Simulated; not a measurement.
# Levels of theory for the phonons of Ba (P4/mmm, 1 atom in the cell)

Aim: how much do the phonons of Ba (P4/mmm, 1 atom in the cell) hang on the functional and the potentials, and what does each cost?

Calculated with an electronic-structure code; DFT PBEsol, scalar-relativistic, plane waves, PAW, in the first sound run; inputs show where later runs differ.

This is not the structure that Ba takes at ambient pressure and room temperature (bcc); it is a model or a phase of other conditions.

## (1) Set-up

The structure is tetragonal, space group P4/mmm (No. 123). The conventional cell has a = 4.000 Å, b = 4.000 Å, c = 3.606 Å, α = 90.00°, β = 90.00°, γ = 90.00°. Nearest to Ba lie 6 Ba at 3.61 to 4.00 Å.

## (2) Relaxation

The cell and atoms are relaxed, since residual forces and stress would shift the frequencies.

input.yaml reads:

```yaml
crystal:
  lattice:
    - [3.99965, 0.0, 0.0]
    - [0.0, 3.99965, 0.0]
    - [0.0, 0.0, 3.605539]
  atoms:
    - { symbol: Ba, position: [0.5, 0.5, 0.5] }
kpoints:
  mp_grid: { grid: [10, 10, 10] }
hamiltonian:
  xc: pbesol
scf:
  occupations: { method: gaussian, width: 0.1 }
output:
  forces: true
  stress: true
  eigenvalues: true
  write_density: true
  write_potential: true
  elf: true
  volumetric_format: npy
relax:
  adjacent_minimum: "off"
  f_tol: 0.005
  max_steps: 80
  cell: { stress_tol: 0.05 }
```

The run is started by

```bash
$ dft run input.yaml --threads 4 --pin off --max-ram 7168MiB --backend cpu --events-out ev --progress --plain --runs-dir out
```

Numbers of over 12 decimals in the logs are rounded to 6 here.

Log:

```text
Engine: dft, aarch64-unknown-linux-gnu
Pseudopotentials: kind: paw
Pseudopotential: Ba, paw, valence charge 10, recommended cutoff 420 eV (normal), Ba.paw
Functional definition: PBEsol
  exchange = pbesol_x
  correlation = pbesol_c
Crystal: 1 atoms, lattice volume = 57.679 Å³
Basis set: ecut = 420 eV, 1085 PW (Γ), exchange–correlation on 54×54×50 points (8 copies of the dense FFT grid, shifted against one another)
Bands: 9, of which v1, the nominal top of the filled ones, is band 5 counted from 1 (4 counted from 0)
Symmetry: 16 space group operations
Space group: P4/mmm (ITA 123), of the structure as read, at distance tolerance 3.9e-5 Å
k-points: 126 of 1000
Non-local potential: Ba, projectors of the file, l = 0: 3, l = 1: 2, l = 2: 2, l = 3: 2
PAW form: soft (Blöchl's): semilocal exchange-correlation on the pseudo side does not see the compensation charge
PAW frozen core: Ba, regenerated for the run's functional, and the local potential with it (the file was generated under x = pbe(κ = 0.804, μ = 0.219515), c = pbe(β = 0.066725))
PAW one-centre angular grid: Ba, 194 points (default); XC on 64 Gauss nodes
Initial density: superposition of atomic densities (neutral atoms: chi_scale 0, normalization atom), corrected by the library's trained network
Initial wavefunctions: pseudopotential atomic-orbital guess
Functional: x = pbesol(κ = 0.804, μ = 0.123457), c = pbesol(β = 0.046)
SCF iter   1: F=—  HF=-5862.272201 eV  |F-HF|=—  |Δ(HF+E_count)|=         —  Δρ=1.83e-3  dr2=3.63e-3  ethr=1.77e-3  ⟨swp⟩=7.3  Hψ=10879  notcnv=0
preconditioner: auto → none  [metal: Δε(μ)=0.023 eV  Ē_g=2.787 eV  σ=0.100 eV  W_gap=0.13  n_scr=6 (ndim 8)  ℏωp=6.9 eV  f_vac=0.000  D(μ)=0.96/eV (n_scr^D=4)  sad-step TF]
SCF iter   2: F=—  HF=-5862.272086 eV  |F-HF|=—  |Δ(HF+E_count)|=   1.15e-4  Δρ=1.21e-3  dr2=1.93e-3  ethr=3.63e-5  ⟨swp⟩=1.3  Hψ=2247  notcnv=0
SCF iter   3: F=—  HF=-5862.271675 eV  |F-HF|=—  |Δ(HF+E_count)|=   4.11e-4  Δρ=5.06e-4  dr2=1.91e-4  ethr=1.93e-5  ⟨swp⟩=2.9  Hψ=1700  notcnv=0
SCF iter   4: F=—  HF=-5862.271621 eV  |F-HF|=—  |Δ(HF+E_count)|=   5.38e-5  Δρ=1.91e-4  dr2=2.89e-5  ethr=1.91e-6  ⟨swp⟩=2.0  Hψ=1642  notcnv=0
SCF iter   5: F=—  HF=-5862.271614 eV  |F-HF|=—  |Δ(HF+E_count)|=   6.64e-6  Δρ=3.08e-5  dr2=4.32e-7  ethr=2.89e-7  ⟨swp⟩=2.4  Hψ=1798  notcnv=0
SCF iter   6: F=—  HF=-5862.271615 eV  |F-HF|=—  |Δ(HF+E_count)|=   2.07e-7  Δρ=1.54e-5  dr2=2.28e-7  ethr=1.00e-9  ⟨swp⟩=10.9  Hψ=10338  notcnv=0
SCF iter   7: F=-5862.271615 eV  HF=-5862.271615 eV  |F-HF|=7.18e-9  |Δ(HF+E_count)|=   9.91e-8  Δρ=3.35e-6  dr2=9.79e-9  ethr=1.00e-9  ⟨swp⟩=6.4  Hψ=6642  notcnv=0
SCF 1 converged in 7 iterations: F = -5862.271615 eV  dr2 = 9.79e-9
  greatest PAW one-centre occupation: 0.957 electrons in one spin orbital (limit 2), on the Ba atom at site 0 (counted from 0), in its partial waves of l = 0
relax step   1: F+E_penalty+E_count = -5862.27161455 eV  Δ(F+E_penalty+E_count) = +0.000e0 eV  max|allowed force component| = 0.000e0 eV/Å  Δτ_max = 0.0000 Å  P = -0.270 GPa  Ω = 57.679 Å³  (7 SCF iters, dr2 threshold 1.00e-7 eV, accepted)
Crystal: 1 atoms, lattice volume = 56.942 Å³
Basis set: ecut = 420 eV, 1101 PW (Γ), exchange–correlation on 54×54×50 points (8 copies of the dense FFT grid, shifted against one another)
Initial density: handed on by an earlier stage of this run
Initial wavefunctions: those handed on with the density
iter 1 solved again at ethr=4.03e-5 eV; its pass at ethr=3.10e-3 eV (dr2=4.03e-3 eV) is discarded
SCF iter   1: F=—  HF=-5862.300974 eV  |F-HF|=—  |Δ(HF+E_count)|=         —  Δρ=1.62e-3  dr2=4.29e-3  ethr=4.03e-5  ⟨swp⟩=1.8  Hψ=12749  notcnv=0
preconditioner: auto → none  [metal: Δε(μ)=0.007 eV  Ē_g=2.794 eV  σ=0.100 eV  W_gap=0.04  n_scr=6 (ndim 8)  ℏωp=7.0 eV  f_vac=0.000  D(μ)=0.89/eV (n_scr^D=4)]
SCF iter   2: F=—  HF=-5862.299744 eV  |F-HF|=—  |Δ(HF+E_count)|=   1.23e-3  Δρ=3.36e-4  dr2=7.90e-5  ethr=4.03e-5  ⟨swp⟩=2.0  Hψ=1652  notcnv=0
SCF iter   3: F=—  HF=-5862.299737 eV  |F-HF|=—  |Δ(HF+E_count)|=   6.86e-6  Δρ=1.21e-4  dr2=4.21e-6  ethr=7.90e-7  ⟨swp⟩=1.6  Hψ=1386  notcnv=0
SCF iter   4: F=-5862.299739 eV  HF=-5862.299739 eV  |F-HF|=2.71e-8  |Δ(HF+E_count)|=   1.76e-6  Δρ=1.04e-5  dr2=5.07e-8  ethr=1.00e-9  ⟨swp⟩=9.5  Hψ=10642  notcnv=0
SCF 2 converged in 4 iterations: F = -5862.299739 eV  dr2 = 5.07e-8
  greatest PAW one-centre occupation: 0.958 electrons in one spin orbital (limit 2), on the Ba atom at site 0 (counted from 0), in its partial waves of l = 0
relax step   2: F+E_penalty+E_count = -5862.29973898 eV  Δ(F+E_penalty+E_count) = -2.812e-2 eV  max|allowed force component| = 0.000e0 eV/Å  Δτ_max = 0.0000 Å  P = -0.200 GPa  Ω = 56.942 Å³  energy of the carried Pulay correction = +4.868e-6 eV  (4 SCF iters, dr2 threshold 1.00e-7 eV, accepted)
Crystal: 1 atoms, lattice volume = 55.233 Å³
Basis set: ecut = 420 eV, 1045 PW (Γ), exchange–correlation on 54×54×50 points (8 copies of the dense FFT grid, shifted against one another)
iter 1 solved again at ethr=1.06e-4 eV; its pass at ethr=3.10e-3 eV (dr2=1.06e-2 eV) is discarded
SCF iter   1: F=—  HF=-5862.319650 eV  |F-HF|=—  |Δ(HF+E_count)|=         —  Δρ=2.65e-3  dr2=1.11e-2  ethr=1.06e-4  ⟨swp⟩=1.8  Hψ=13679  notcnv=0
preconditioner: auto → none  [metal: Δε(μ)=0.004 eV  Ē_g=2.849 eV  σ=0.100 eV  W_gap=0.02  n_scr=6 (ndim 8)  ℏωp=7.1 eV  f_vac=0.000  D(μ)=1.01/eV (n_scr^D=6)]
SCF iter   2: F=—  HF=-5862.316494 eV  |F-HF|=—  |Δ(HF+E_count)|=   3.16e-3  Δρ=4.81e-4  dr2=1.34e-4  ethr=1.06e-4  ⟨swp⟩=2.0  Hψ=1611  notcnv=0
SCF iter   3: F=—  HF=-5862.316513 eV  |F-HF|=—  |Δ(HF+E_count)|=   1.93e-5  Δρ=1.99e-4  dr2=9.22e-6  ethr=1.34e-6  ⟨swp⟩=2.3  Hψ=1726  notcnv=0
SCF iter   4: F=—  HF=-5862.316519 eV  |F-HF|=—  |Δ(HF+E_count)|=   5.78e-6  Δρ=2.74e-5  dr2=5.32e-7  ethr=9.22e-8  ⟨swp⟩=2.5  Hψ=1806  notcnv=0
SCF iter   5: F=-5862.316519 eV  HF=-5862.316519 eV  |F-HF|=1.57e-10  |Δ(HF+E_count)|=   1.94e-7  Δρ=8.23e-6  dr2=3.08e-8  ethr=1.00e-9  ⟨swp⟩=13.2  Hψ=11778  notcnv=0
SCF 3 converged in 5 iterations: F = -5862.316519 eV  dr2 = 3.08e-8
relax step   3: F+E_penalty+E_count = -5862.31651870 eV  Δ(F+E_penalty+E_count) = -1.678e-2 eV  max|allowed force component| = 0.000e0 eV/Å  Δτ_max = 0.0000 Å  P = +0.053 GPa  Ω = 55.233 Å³  energy of the carried Pulay correction = +1.662e-5 eV  (5 SCF iters, dr2 threshold 1.00e-7 eV, accepted)
[...]
relax step   4: F+E_penalty+E_count = -5862.31672437 eV  Δ(F+E_penalty+E_count) = -2.057e-4 eV  max|allowed force component| = 0.000e0 eV/Å  Δτ_max = 0.0000 Å  P = +0.038 GPa  Ω = 55.332 Å³  energy of the carried Pulay correction = +1.587e-5 eV  (3 SCF iters, dr2 threshold 1.00e-7 eV, accepted)
[...]
relax step   5: F+E_penalty+E_count = -5862.31676679 eV  Δ(F+E_penalty+E_count) = -4.243e-5 eV  max|allowed force component| = 0.000e0 eV/Å  Δτ_max = 0.0000 Å  P = +0.007 GPa  Ω = 55.531 Å³  energy of the carried Pulay correction = +1.443e-5 eV  (4 SCF iters, dr2 threshold 1.62e-8 eV, accepted)
Basis set: ecut = 420 eV, 1045 PW (Γ), exchange–correlation on 54×54×54 points (8 copies of the dense FFT grid, shifted against one another)
Initial wavefunctions: pseudopotential atomic-orbital guess (no wavefunctions were taken with the density)
iter 1 solved again at ethr=3.46e-7 eV; its pass at ethr=3.10e-3 eV (dr2=3.46e-5 eV) is discarded
SCF iter   1: F=—  HF=-5862.316778 eV  |F-HF|=—  |Δ(HF+E_count)|=         —  Δρ=1.81e-5  dr2=1.91e-8  ethr=3.46e-7  ⟨swp⟩=3.2  Hψ=14092  notcnv=0
eigensolver tolerance schedule: the retry pair's looser diagonalisation over-reported the residual by 1813.06 of it (diagonalisation noise at 0.25 of the residual, at the tolerance the schedule requests for it); recorded, not acted on — ethr = c·dr2/N_el stays at c = 1.0e-1
preconditioner: auto → none  [metal: Δε(μ)=0.033 eV  Ē_g=2.834 eV  σ=0.100 eV  W_gap=0.18  n_scr=6 (ndim 8)  ℏωp=7.0 eV  f_vac=0.000  D(μ)=1.02/eV (n_scr^D=6)]
SCF iter   2: F=—  HF=-5862.316775 eV  |F-HF|=—  |Δ(HF+E_count)|=   3.20e-6  Δρ=9.03e-6  dr2=4.55e-9  ethr=1.91e-10  ⟨swp⟩=2.7  Hψ=1946  notcnv=0
SCF iter   3: F=—  HF=-5862.316775 eV  |F-HF|=—  |Δ(HF+E_count)|=   2.08e-8  Δρ=3.88e-7  dr2=4.88e-11  ethr=4.55e-11  ⟨swp⟩=2.3  Hψ=1764  notcnv=0
SCF iter   4: F=-5862.316775 eV  HF=-5862.316775 eV  |F-HF|=1.82e-12  |Δ(HF+E_count)|=  3.46e-11  Δρ=7.73e-8  dr2=1.53e-12  ethr=1.00e-12  ⟨swp⟩=7.4  Hψ=6993  notcnv=0
SCF 6 converged in 4 iterations: F = -5862.316775 eV  dr2 = 1.53e-12
relax step   6: F+E_penalty+E_count = -5862.31677477 eV  Δ(F+E_penalty+E_count) = -7.980e-6 eV  max|allowed force component| = 0.000e0 eV/Å  Δτ_max = 0.0000 Å  P = +0.008 GPa  Ω = 55.531 Å³  stress off target by 1.49e-2 GPa  SCF on the basis re-selected at this cell (its energy is not comparable with the rows above)  (4 SCF iters)
basis re-selected at this cell: Δ(F+E_penalty+E_count) = -7.980e-6 eV, ΔP = +0.001 GPa vs the last step (what re-selecting the basis moved, of the pressure what is left beyond the Pulay correction that the steps carried, after the strain that the cell walked since its last selection, with what the two solves' SCF thresholds leave and, on support functions, any second-order correction that the steps lacked; it is no measure of the basis error at this ecutwfc). The dense FFT grid was sized anew with the basis: this SCF ran on 27×27×27 points, the steps before it on 27×27×25, so part of this shift can come from that change (see relax.cell in the input reference). [rest of the remark cut]
SCF converged after 4 iterations
Free energy (F): -5862.316775 eV
Harris-Foulkes:  -5862.316775 eV  (|F-HF|=1.82e-12)
Internal energy: -5862.311679 eV  (E = F + TS)
E sigma→0 (E₀):  -5862.314227 eV
Entropy (-TS):   -0.005096 eV (-5.096 meV/atom)
Fermi energy:    6.648717 eV
--- Per-component energies (eV) ---
  E_band       = -77.294120
  E_kinetic    = 167.458817
  E_local      = -361.495587  (includes V_loc(G=0)·N_el)
  E_nonlocal   = 58.595394
  E_hartree    = 114.604338
  E_xc         = -165.646600
  E_vxc        = -134.064741  (∫ρ·V_xc dr)
  E_paw        = -5140.534882  (= ΣΔE_a)
  E_vpaw       = -36.996680  (= ΣTr[D̂ρ^β])
  E_aug_tail   = -0.000002  (compensation charges beyond the density's cutoff)
  E_ewald      = -535.444590
  E_core_change = 0.151433  (= ΣΔE_core)
  E_smearing   = -0.005096  (= −TS)
  E_closure    = -0.000000  (closes the sum)
  Σ components = -5862.316775   (vs F -5862.316775, Δ=0.00e0)
--- Forces (eV/Å), atoms counted from 1 ---
  atom   1  Ba    -0.00000000    -0.00000000    -0.00000000
  max |Σ_I F_I| component: 4.42e-29 eV/Å
--- Stress (GPa, compression-positive) ---
        0.004850      -0.000000      -0.000000
       -0.000000       0.004850      -0.000000
       -0.000000      -0.000000       0.014918
  P = ⅓ Tr σ = 0.0082 GPa (0.082 kbar)
--- Band table (eV; the first three rows and the last of 126) ---
  k-point 0: bands = ["-22.3700", "-7.0711", "-7.0711", "-7.0699", "4.0336", "6.5871", "6.5872", "12.0651", "12.0677"]
  k-point 1: bands = ["-22.3617", "-7.1723", "-7.0624", "-7.0624", "4.2016", "6.6375", "6.7737", "11.4763", "11.4763"]
  k-point 2: bands = ["-22.3398", "-7.4280", "-7.0394", "-7.0394", "4.6314", "6.7776", "7.2764", "10.6915", "10.6915"]
  k-point 125: bands = ["-22.1128", "-7.7533", "-7.7516", "-7.7516", "6.5047", "6.5047", "6.5072", "10.0474", "12.5591"]
--- Relaxed structure (5 steps of the walk, 5 accepted, 1 SCFs on fresh bases) ---
  F+E_penalty+E_count = -5862.31677477 eV   max|allowed force component| = 0.000e0 eV/Å   (the final SCF, on the basis selected at the relaxed cell)
  cell:  # Å, volume = 55.5311 Å³
    - [3.815589, 0, 0.0]
    - [0, 3.815589, 0.0]
    - [0.0, 0.0, 3.814286]
  atoms:
    - { symbol: Ba, position: [0.500000, 0.500000, 0.500000] }
```

Elapsed: 11 s, on 4 threads of Arm Neoverse V1, shared host; peak memory 0.4 GiB.

The steps of the relaxation:

```csv
step,energy less that of the first step (eV),largest force component (eV/Å),pressure (GPa),volume (Å³)
1,0.0000,0.0000,-0.27,57.68
2,-0.0281,0.0000,-0.20,56.94
3,-0.0449,0.0000,0.05,55.23
4,-0.0451,0.0000,0.04,55.33
5,-0.0452,0.0000,0.01,55.53
6*,-0.0452,0.0000,0.01,55.53
```

Relaxation steps marked * repeat the geometry before them on a plane-wave basis chosen anew for their cell, so energy and pressure can jump there.

```csv
"conventional cell, symmetrised",before,after,change
a (Å),4.000,3.815,-4.6 %
b (Å),4.000,3.815,-4.6 %
c (Å),3.606,3.815,+5.8 %
volume (Å³/atom),57.68,55.53,-3.7 %
```

The relaxed structure:

```xyz
1
Lattice="3.8156 0.0000 0.0000 0.0000 3.8156 0.0000 0.0000 0.0000 3.8143" Properties=species:S:1:pos:R:3 pbc="T T T"
Ba    1.9078    1.9078    1.9071
```

This step gave:

```
pressure          : 0.008206 GPa
volume per atom   : 55.53 Å³
gap on the k-mesh : 0 eV
```

Valence density in the ac plane at fractional y = 0.500, with atoms of Ba within 0.2 Å of it. It is the smooth field of the valence electrons, not physical close to the nuclei.

Values in e/Å³, 13 rows by 14 columns, each cell a mean:
```
0.0 0.0 0.0 0.0 0.1 0.1 0.1 0.1 0.1 0.1 0.1 0.0 0.0 0.0
0.0 0.0 0.1 0.1 0.1 0.1 0.2 0.2 0.2 0.1 0.1 0.1 0.0 0.0
0.0 0.1 0.1 0.1 0.2 0.4 0.6 0.6 0.5 0.4 0.2 0.1 0.1 0.0
0.0 0.1 0.1 0.3 0.5 0.9 1.1 1.2 1.1 0.8 0.4 0.2 0.1 0.1
0.1 0.1 0.2 0.5 1.0 1.3 1.2 1.1 1.3 1.3 0.8 0.3 0.1 0.1
0.1 0.1 0.2 0.6 1.2 1.2 0.7 0.5 0.9 1.3 1.0 0.5 0.2 0.1
0.1 0.1 0.2 0.6 1.2 1.2 0.6 0.3 0.7 1.3 1.1 0.5 0.2 0.1
0.1 0.1 0.2 0.5 1.1 1.3 1.1 0.9 1.2 1.3 0.9 0.4 0.1 0.1
0.0 0.1 0.1 0.3 0.7 1.1 1.3 1.3 1.3 1.0 0.6 0.3 0.1 0.1
0.0 0.1 0.1 0.2 0.3 0.6 0.7 0.8 0.7 0.5 0.3 0.1 0.1 0.1
0.0 0.0 0.1 0.1 0.1 0.2 0.3 0.3 0.3 0.2 0.1 0.1 0.1 0.0
0.0 0.0 0.0 0.1 0.1 0.1 0.1 0.1 0.1 0.1 0.1 0.1 0.0 0.0
0.0 0.0 0.0 0.0 0.0 0.1 0.1 0.1 0.1 0.1 0.0 0.0 0.0 0.0
```
Columns run along a (3.8 Å), rows up along c (3.8 Å). Atoms in or near the plane, at fractional coordinates: Ba at (0.50, 0.50).

ELF in the ac plane at fractional y = 0.500, with atoms of Ba within 0.2 Å of it. It is the smooth field of the valence electrons, not physical close to the nuclei.

Ten even steps from '_' (0.02) to '@' (0.86), each cell a mean:
```
==--::..______________..::==
--::......::------::......::
......::++##%%@@%%##==::....
____::++%%@@@@@@@@@@##==..__
____--%%@@@@**++##@@@@**::__
____==%%@@**..__::%%@@%%--__
____==@@@@++____..##@@%%--__
____==%%@@%%==::++@@@@##::__
____::**@@@@@@@@@@@@%%++..__
......--**%%@@@@@@%%++::....
::::....::==++**++--::....::
==--::..____......____..::--
++==::..______________..--==
```
Columns run along a (3.8 Å), rows up along c (3.8 Å). Atoms in or near the plane, at fractional coordinates: Ba at (0.50, 0.50).

Electrostatic potential energy in the ac plane at fractional y = 0.500, with atoms of Ba within 0.2 Å of it. With pseudopotentials it is smooth inside the atoms' cores, unlike the true potential.

Values in eV, 13 rows by 14 columns, each cell a mean:
```
  9   9   8   7   6   5   4   4   4   5   7   8   9   9
  9   8   7   6   4   2   1   1   1   3   5   7   8   9
  8   7   6   4   0  -6 -10 -12  -9  -4   1   4   6   7
  7   6   4  -1  -9 -19 -25 -27 -24 -16  -6   1   5   6
  6   5   1  -7 -20 -31 -35 -37 -35 -28 -16  -4   3   5
  5   4  -1 -12 -26 -36 -38 -39 -38 -33 -22  -8   2   4
  5   4  -1 -13 -27 -36 -39 -39 -39 -34 -23  -8   1   4
  5   4   1  -9 -23 -33 -37 -38 -36 -30 -19  -5   2   5
  6   6   3  -3 -13 -25 -30 -32 -29 -21 -10  -1   4   6
  7   7   5   2  -3 -10 -15 -17 -14  -7  -1   3   6   7
  8   8   7   5   3   0  -2  -3  -2   1   4   6   7   8
  9   9   8   7   6   4   4   3   4   5   6   7   8   9
  9   9   9   8   7   6   5   5   5   6   7   8   9   9
```
Columns run along a (3.8 Å; values clipped at the 3rd and 97th percentile), rows up along c (3.8 Å). Atoms in or near the plane, at fractional coordinates: Ba at (0.50, 0.50).

In this step the volume went from 57.68 to 55.53 Å³/atom.

## (3) Relaxing to small forces for the phonons

Phonons need a cell at rest on their own settings, so the relaxation is repeated with tight tolerances on forces and stress, using the mesh and the filling of the phonon run that follows.

input.yaml reads:

```yaml
crystal:
  lattice:
    - [3.8155887053, 0.0, 0.0]
    - [0.0, 3.8155887053, 0.0]
    - [0.0, 0.0, 3.8142860885]
  atoms:
    - { symbol: Ba, position: [0.5, 0.5, 0.5] }
kpoints:
  mp_grid: { grid: [10, 10, 10] }
hamiltonian:
  xc: pbesol
scf:
  occupations: { method: methfessel_paxton, width: 0.15 }
output:
  forces: true
  stress: true
  eigenvalues: true
relax:
  adjacent_minimum: "off"
  f_tol: 0.001
  max_steps: 60
  cell: { stress_tol: 0.01 }
```

Log:

```text
[...]
Crystal: 1 atoms, lattice volume = 55.531 Å³
Basis set: ecut = 420 eV, 1045 PW (Γ), exchange–correlation on 54×54×54 points (8 copies of the dense FFT grid, shifted against one another)
Bands: 9, of which v1, the nominal top of the filled ones, is band 5 counted from 1 (4 counted from 0)
Symmetry: 16 space group operations
[...]
k-points: 126 of 1000
[...]
0.000000       0.000105       0.000000
       -0.000000       0.000000      -0.000417
  P = ⅓ Tr σ = -0.0001 GPa (-0.001 kbar)
--- Band table (eV; the first three rows and the last of 126) ---
[...]
--- Relaxed structure (3 steps of the walk, 3 accepted, 1 SCFs on fresh bases) ---
[...]
cell:  # Å, volume = 55.5845 Å³
    - [3.816354, 0, 0]
    - [0, 3.816354, 0]
    - [0, 0, 3.816420]
  atoms:
    - { symbol: Ba, position: [0.5, 0.5, 0.500000] }
[key lines of the parts left out:]
SCF converged after 4 iterations
Free energy (F): -5862.314637 eV
Fermi energy:    6.642795 eV
```

Elapsed: 8.9 s, on 4 threads; peak memory 0.4 GiB; 21 s of CPU time.

Little changed from the start: no atom moved by 0.005 Å and no cell edge by 0.1 %.

This step gave:

```yaml
pressure: -6.91e-5 GPa
volume_per_atom: 55.58 Å³
```

The forces vanish by symmetry and the pressure is 0.000 GPa, within the tolerances set. The cell now holds 55.58 Å³/atom. Within 0.01 Å the structure now has space group Pm-3m, not the P4/mmm of the start.

(Continued in part 2 of 3.)

[Logs are printed without paths, hosts, clocks, repeated set-up lines and the standing remarks that a program may print on its own settings, such as how far it seeks lower states.]

[Hosts, paths, dates, database ids (printed as entryN), source tags and the programs' standing remarks are cut or masked in the printed files.]
